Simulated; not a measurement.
# BAs: lattice thermal conductivity against temperature, fitted and tested on a withheld row

System: BAs, 1 B and 1 As in the cell, space group F-43m. Cell as run: a = 3.383, b = 3.383, c = 3.383 Å, angles 60.0, 60.0, 60.0°, 2 atoms. From the study “BAs (F-43m): lattice thermal conductivity”.

Method: DFT r2SCAN, scalar-relativistic, plane waves, PAW. Settings shared by all rows: cutoff 500 eV, 6×6×6 k-mesh, fixed occupations, third order supercell 3×3×3, pair cutoff 4.117 Å, distances inside cutoff 3, atoms in the supercell 54, q-mesh of the transport sums 23×23×23, isotopes natural, dipole term asked on, 6×6×6 q-mesh. The program's warnings: phonon interpolation lacks quadrupole term and rigid motions undeclared. A measured thermal conductivity near room temperature is 1160 W/m/K (arxiv:1910.02152); the calculated 1787 W/m/K differs by +54 %. Four-phonon, defect and boundary scattering, which are left out, would lower the calculated value; thermal expansion is left out too. The conductivities include the coherence part between close branches; the shares for grains, isotopes, branches and paths are of the relaxation-time populations alone. Cubic couplings among atoms farther apart than the pair cutoff are dropped, and neither the cutoff nor the q-mesh was shown to be converged here.

Computed values, one withheld:

| temperature (K) | lattice thermal conductivity (W/m/K) |
| --- | --- |
| 100 | 3183 |
| 150 | 2721 |
| 200 | 2337 |
| 300 | 1787 |
| 400 | 1436 |
| 500 | 1197 |
| 600 | ? |
| 800 | 796 |

What lattice thermal conductivity should the row at temperature = 600 K hold? Fit a suitable law to the other rows.

**Law.** When phonons scatter mainly on other phonons, their number grows with T and κ falls roughly as 1/T at high temperature, a straight line of ln κ against ln T. Only rows from 300 K up are used. In symbols, ln κ = c0 + c1 ln T, with lattice thermal conductivity in W/m/K.

**Fit.** Least squares on 4 rows: the means are 6.14863 for ln T and 7.13128 for ln κ; the sums about the means are Sxx = 0.514179 and Sxy = -0.425516. So c1 = Sxy/Sxx = -0.82756 and c0 = 7.13128 − c1 × 6.14863 = 12.22.

| temperature (K) | ln T | ln κ | computed | fit | computed − fit |
| --- | --- | --- | --- | --- | --- |
| 300 | 5.7038 | 7.4883 | 1787 | 1807.6 | -20.6 |
| 400 | 5.9915 | 7.2696 | 1436 | 1424.6 | 11.4 |
| 500 | 6.2146 | 7.0876 | 1197 | 1184.5 | 12.5 |
| 800 | 6.6846 | 6.6796 | 796 | 802.8 | -6.8 |

The exponent is c1 = -0.828, against −1 for the simple law.

**Prediction.** At temperature = 600 K, ln T = 6.3969, the fit gives ln κ = 6.9262, so the law predicts 1018.6 W/m/K. The computed value is 1025 W/m/K, 6.4 above the prediction (0.6 % of it). The row lies between fitted rows, so this is an interpolation.

The run (finite-displacement phonons and thermal conductivity, r2SCAN, BAs, 2 atoms in the unit cell, k-mesh 6×6×6, cutoff 500 eV, q-mesh 6×6×6, third-order supercell 3×3×3, dense mesh 23×23×23) took 2.2 min on 1 × NVIDIA GB200 with 18 threads of Arm Neoverse V2, shared host.

[Hosts, paths, dates, database ids (printed as entryN), source tags and the programs' standing remarks are cut or masked in the printed files.]

[A step with changed settings may run another functional than the one named; its input shows which.]
